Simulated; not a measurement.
# H_i (4-fold void) (+1) in a 72-atom cell of MgH2 (P4_2/mnm), part 2 of 2

One charge state (+1) of a self-interstitial in MgH2 (P4_2/mnm), run in a cell of 72 host atoms with 1 H put in.

Plane-wave PAW DFT, r2SCAN; relaxation and single points of a defect supercell at fixed charge in a uniform background.

So far. Step 2 (Geometry, r2SCAN): Among the atoms that came to bonding distance: H16–H73 0.76 Å (from 1.79).

**3. Single point on the relaxed structure**

Level of this step: plane-wave PAW DFT, r2SCAN; single point of a charged defect supercell on the structure relaxed with r2SCAN.

This run also reports how far each state near the gap is spread.

Contents of qp1.point/input.yaml:

```yaml
crystal:
  checkpoint: "../qp1.relax_smeared.run"
  host: checkpoint
total_charge: 1
basis:
  ecutwfc: 500
  xc_grid: 2
hamiltonian:
  xc: r2scan
kpoints:
  mp_grid: { grid: [1, 1, 1] }
scf:
  occupations: { method: fermi_dirac, width: 0.01 }
  max_iter: 100
output:
  forces: true
  eigenvalues: true
  charged_corrections:
    epsilon: [4.16, 4.16, 4.21]
    static_epsilon: [11.89, 11.89, 8.5]
    defect_position: [0.25, 0.0, 0.75]
  eigenstates: { localisation: true }
  populations: true
  band_densities: [{ bands: [v1, v1] }, { bands: [c1, c1] }]
  write_density: true
  write_potential: true
  volumetric_format: npy
  elf: true
checkpoint:
  read: "../qp1.relax_smeared.run"
  write: "../qp1.point.run"
  compress: false
  write_wavefunctions: false
  write_every: 100000
```

Command:

```
$ dft run input.yaml --threads 4 --pin off --max-ram 7536MiB --backend cpu --events-out ev --progress --plain --runs-dir out
```

Numbers of over 12 decimals in the logs are rounded to 6 here.

The program printed:

```text
[...]
Warning: at least one further symmetry operation maps every atom of the structure, as the run holds it, onto an atom to within 2.29e-5 (fractional), and is not used: no operation is sought that the atoms, as the run holds them, miss by more than 2.00e-5, [...]
crystal.checkpoint: the structure is that of <dir>, a `relax` run, at its step 14: its result, under r2scan at a charge of 1 e; 73 atoms read, 0 with a starting moment; crystal.structure_sha256 for this input is
[...]
Crystal: 73 atoms, lattice volume = 723.315 Å³
Basis set: ecut = 500 eV, 18333 PW (Γ), exchange–correlation on 144×144×144 points (8 copies of the dense FFT grid, shifted against one another)
Bands: 217, of which v1, the nominal top of the filled ones, is band 144 counted from 1 (143 counted from 0)
Symmetry: 1 space group operations
[...]
k-points: 1
[...]
SCF iter   1: F=—  HF=-47036.350652 eV  |F-HF|=—  |Δ(HF+E_count)|=         —  Δρ=4.96e-7  dr2=2.16e-9  dr2_τ=3.49e-11  ethr=2.37e-12  ⟨swp⟩=4.0  Hψ=504  notcnv=0
[...]
SCF iter   2: F=-47036.350652 eV  HF=-47036.350652 eV  |F-HF|=6.18e-10  |Δ(HF+E_count)|=  9.02e-10  Δρ=3.15e-7  dr2=8.81e-10  dr2_τ=1.34e-11  ethr=1.00e-12  ⟨swp⟩=6.0  Hψ=725  notcnv=0
SCF 1 converged in 2 iterations: F = -47036.350652 eV  dr2 = 8.81e-10
[...]
SCF converged after 2 iterations
Free energy (F): -47036.350652 eV
[...]
Internal energy: -47036.350652 eV  (E = F + TS)
E sigma→0 (E₀):  -47036.350652 eV
Fermi energy:    3.956057 eV
[...]
--- Forces (eV/Å), atoms counted from 1 ---
  atom   1  Mg     0.00027627    -0.00013754    -0.00045167
  atom   2  Mg     0.00030531     0.00019900    -0.00026191
  [... 2 atoms left out ...]
  atom   5  H     -0.00002605    -0.00012255     0.00004455
  [... 7 atoms left out ...]
  atom  13  Mg     0.00009088    -0.00028279    -0.00002445
  atom  14  Mg     0.00037638     0.00012270     0.00028829
  [... 1 atom left out ...]
  atom  16  H     -0.00020914    -0.00052173     0.00004737
  atom  17  H     -0.00004922    -0.00013751    -0.00019903
  [... 13 atoms left out ...]
  atom  31  Mg     0.00026056     0.00033510    -0.00020258
  [... 1 atom left out ...]
  atom  33  H     -0.00009921    -0.00023567    -0.00022545
  [... 2 atoms left out ...]
  atom  36  H      0.00021564    -0.00025384     0.00000279
  [... 13 atoms left out ...]
  atom  50  Mg    -0.00028403     0.00042621     0.00009346
  [... 22 atoms left out ...]
  atom  73  H      0.00110639     0.00088307     0.00001244
  max |Σ_I F_I| component: 7.49e-3 eV/Å
[...]
F Makov-Payne    = n/a  (the rows are of the electrons' constant alone; dft place-levels tells what screens the charge)
[...]
--- Band table (eV) ---
[...]
--- Löwdin populations: 73 sites ---
  site symbol       q [e]
     0     Mg      8.5090
     1     Mg      8.5145
  [... 2 atoms left out ...]
     4      H      1.7052
  [... 7 atoms left out ...]
    12     Mg      8.5169
    13     Mg      8.5145
  [... 1 atom left out ...]
    15      H      1.0015
    16      H      1.7052
  [... 13 atoms left out ...]
    30     Mg      8.5181
  [... 1 atom left out ...]
    32      H      1.7000
  [... 2 atoms left out ...]
    35      H      1.7072
  [... 13 atoms left out ...]
    49     Mg      8.5188
  [... 22 atoms left out ...]
    72      H      1.0010
  spilling = 0.005351 (of n_electrons = 288.000000)
--- Band densities, each state counted as filled ---
  window                                       electrons  max residual (eV)  cut levels
  bands: [v1, v1]                               2.000000             1.6e-9           0
  bands: [c1, c1]                               2.000000             2.3e-5           0
```

Elapsed: 4.3 s, on 4 threads of Intel Xeon Platinum 8375C at 2.90GHz (Ice Lake), shared host; peak memory 1.2 GiB.

States next to the filling edge at the first k-point, on the run's own zero (eigenstates.tsv). The participation number counts the atoms that a state is spread over, of 73; bands count from 0.

| spin | band | energy (eV) | occupation | participation | largest share on | share |
| --- | --- | --- | --- | --- | --- | --- |
| both | 138 | 1.276 | 2.00 | 9.4 | H45 | 0.17 |
| both | 139 | 1.310 | 2.00 | 40.2 | H70 | 0.06 |
| both | 140 | 1.324 | 2.00 | 16.9 | H3 | 0.08 |
| both | 141 | 1.341 | 2.00 | 19.1 | H34 | 0.09 |
| both | 142 | 1.359 | 2.00 | 17.1 | H22 | 0.09 |
| both | 143 | 1.368 | 2.00 | 18.4 | H9 | 0.08 |
| both | 144 | 6.540 | 0.00 | 21.1 | H16 | 0.13 |
| both | 145 | 7.140 | 0.00 | 33.2 | H72 | 0.08 |
| both | 146 | 7.257 | 0.00 | 41.1 | H73 | 0.06 |
| both | 147 | 7.357 | 0.00 | 34.6 | Mg38 | 0.08 |
| both | 148 | 7.442 | 0.00 | 58.4 | Mg61 | 0.03 |

Under r2SCAN at the zone centre alone, the highest filled state is spread over 18 of 73 atoms, and the lowest empty one, 5.17 eV above it, is spread over 21 of 73 atoms.

Löwdin populations of the atoms near the centre, and their excess over far atoms of the same element, which can also hold differences between inequivalent host sites (the log counts sites from 0):

| atom | distance from the centre (Å) | electrons | excess |
| --- | --- | --- | --- |
| H73 | 1.42 | 1.001 | -0.705 |
| H17 | 1.75 | 1.705 | -0.001 |
| H33 | 1.76 | 1.700 | -0.006 |
| H36 | 1.80 | 1.707 | 0.001 |
| H16 | 2.09 | 1.001 | -0.704 |
| Mg14 | 2.39 | 8.514 | 0.003 |
| Mg31 | 2.39 | 8.518 | 0.007 |
| Mg50 | 2.59 | 8.519 | 0.007 |

Smooth density of the highest filled band in the ac plane at fractional y = 0.000, through the centre, with atoms of Mg within 0.45 Å of it.

Ten steps, logarithmic in the rise over the least value, from '0' (0.00 × 1e-2 Å⁻³) to '9' (1.26 × 1e-2 Å⁻³), each cell a mean:
```
0321100000000000001122236
4666421000000000001222212
7888753100000000011222114
7999754210000000011222115
7998753210000000011222115
6787642100000000001222113
0554210000000000001122224
4322221110000000000122236
2566543211000000000011126
6888754210000000000000013
7999864210000000000112114
7999853100100000001234313
6898641122210011101345532
4665312344320122201456651
5321234555434323311467765
7523445565436534311478865
6412345555435434311467766
4543113444422123211467753
5787521233210012101356641
7999752011100011001345423
7999864100000000001123214
7899764210000000000011014
4787653211000000000000015
4455432111000000000112227
```
Columns run along a (9.0 Å), rows up along c (9.0 Å). Atoms in or near the plane, at fractional coordinates: Mg at (0.00, 0.00), Mg at (0.00, 0.33), Mg at (0.00, 0.67), Mg at (0.52, 0.02), Mg at (0.49, 0.33), Mg at (0.52, 0.65).

Smooth density of the lowest empty band in the ac plane at fractional y = 0.000, through the centre, with atoms of Mg within 0.45 Å of it.

Ten steps, logarithmic in the rise over the least value, from '0' (0.000 Å⁻³) to '9' (0.093 Å⁻³), each cell a mean:
```
1112456666530101334433200
1013567787631110133332100
1013578899741110023332101
1014578999851110012332101
1013578999741110012332101
1013567888641110123332101
0013466777530100233432100
1112355665421102344443210
1001234444310013444443210
0001233332100023455443200
1001223321000023444443100
1001222221000013444432100
0001233221000012344332100
0012333322100012333321000
0023333332100012233221000
0023333332100011222221001
0023333332100011223221001
0012333332100012233321000
0012233321000012333322000
0001223221000013344432100
1001222221000013444432100
1001223322100023445443100
0001233433210023455443200
1112345554321113444443210
```
Columns run along a (9.0 Å), rows up along c (9.0 Å). Atoms in or near the plane, at fractional coordinates: Mg at (0.00, 0.00), Mg at (0.00, 0.33), Mg at (0.00, 0.67), Mg at (0.52, 0.02), Mg at (0.49, 0.33), Mg at (0.52, 0.65).

ELF in the ac plane at fractional y = 0.000, through the centre, with atoms of Mg within 0.45 Å of it. It is the smooth field of the valence electrons, not physical close to the nuclei.

Ten even steps from '_' (0.02) to '@' (0.89), each cell a mean:
```
----__________________..====::________________::==
::..__..______________________..__________....__..
__::++==::______..--::____::++++--______..==++--..
::++%%%%==______==##++....++@@@@**..____::##@@##--
..==####--______--**==....==%%%%++..____..**%%**::
____::::..________....______::--..________::--..__
==::____________________::::..________________..--
::==..________________::======________________----
----__________________::==--==________________::==
::..__..__________::..__::--::____________....__..
__::++++::______--**##--____..::::______..==**==..
::**@@%%++______++@@@@##--::++##++..____::##@@%%--
..==####--______==%%%%++::::++##++..____::**%%**::
____::::..______..--::..____..--::________::--..__
==::__________________::==--__________________..--
::==..______________..==::--::________________::--
----__________________==--==::________________::==
::..__..__________..__..::..__....________....__..
__::++++::______::++++::....--++--..____..==**==..
::++%%%%==______++@@@@##--::**%%**::____::##@@%%--
..==%%##==______==%%@@**::..--++==..____::**%%**::
____::--..______..====......____..________::--..__
==::______________..__..====--________________..--
::==..________________::==--==________________----
```
Columns run along a (9.0 Å), rows up along c (9.0 Å). Atoms in or near the plane, at fractional coordinates: Mg at (0.00, 0.00), Mg at (0.00, 0.33), Mg at (0.00, 0.67), Mg at (0.52, 0.02), Mg at (0.49, 0.33), Mg at (0.52, 0.65).

From the caveats of place-levels on the r2SCAN run of this state at the zone centre alone, each cut to its opening words:

- charge +1: it parts from the run at its places by a charge that spreads by about 1.8 Å along one vector (1.6 Å or more is wide), by its potential at epsilon [4.16, 4.16, [...]
- charge +1: its only k-point is the zone centre, where a defect's energies can be off by tenths of an eV or more
- charge +1: its displacements don't fall off away from the defect: farther atoms stand 0.039 Å off the host's places

**4. Summary of results**

```json
{
  "charge": "+1",
  "total moment": "none, the run has no spin polarisation",
  "energy gained in the first finished relaxation of this state as set up": "2.99 eV, from the start as set up",
  "largest displacement from the places given at the start": "1.42 Å",
  "neighbours of H73": "H 0.76, Mg 2.23, Mg 2.33, Mg 2.33, H 2.47, H 2.47, H 2.47, H 2.47 Å",
  "highest filled state at the first k-point": "spread over 18 of 73 atoms",
  "lowest empty state at the first k-point": "5.17 eV above it, spread over 21 of 73 atoms"
}
```

What this shows: At charge +1 the cell relaxes by 2.99 eV from its start (a figure that depends in part on that start) in its first finished relaxation; after the last one (r2SCAN) atoms stand up to 1.42 Å from the places given at the start; at the first k-point the highest filled state is spread over 18 of 73 atoms and the lowest empty one lies 5.17 eV above it. place-levels (r2SCAN) holds charge +1 at 0 μB. The energy fell by 2.989 eV from the randomly displaced start; against the sites as typed, H73 ends farthest off, by 1.42 Å, once the mean shift is taken out. H73 ends 1.42 Å from where it was put, so the defect's name tells the start alone. Against a neutral run at the same places, place-levels reads the difference in charge as wide (1.84 Å where it is widest against the cell, wide from 1.55 Å); the carrier so read can be that of either run. What this leaves open: sampling at the zone centre alone can move energies of charged and open-shell states by tenths of an eV or more in cells of this size; the images are only 9.0 Å apart; r2SCAN makes the gap too small and tends to spread out bound carriers.

[Logs are printed without paths, hosts, clocks, repeated set-up lines and the standing remarks that a program may print on its own settings, such as how far it seeks lower states.]

[Hosts, paths, dates, database ids (printed as entryN), source tags and the programs' standing remarks are cut or masked in the printed files.]

[A defect's name tells the site on which it was built; relaxed atoms can leave that site.]

[For some hosts the program warned that the k-mesh of the response run may be too coarse for force constants and the static dielectric constant; such warnings are not shown here.]
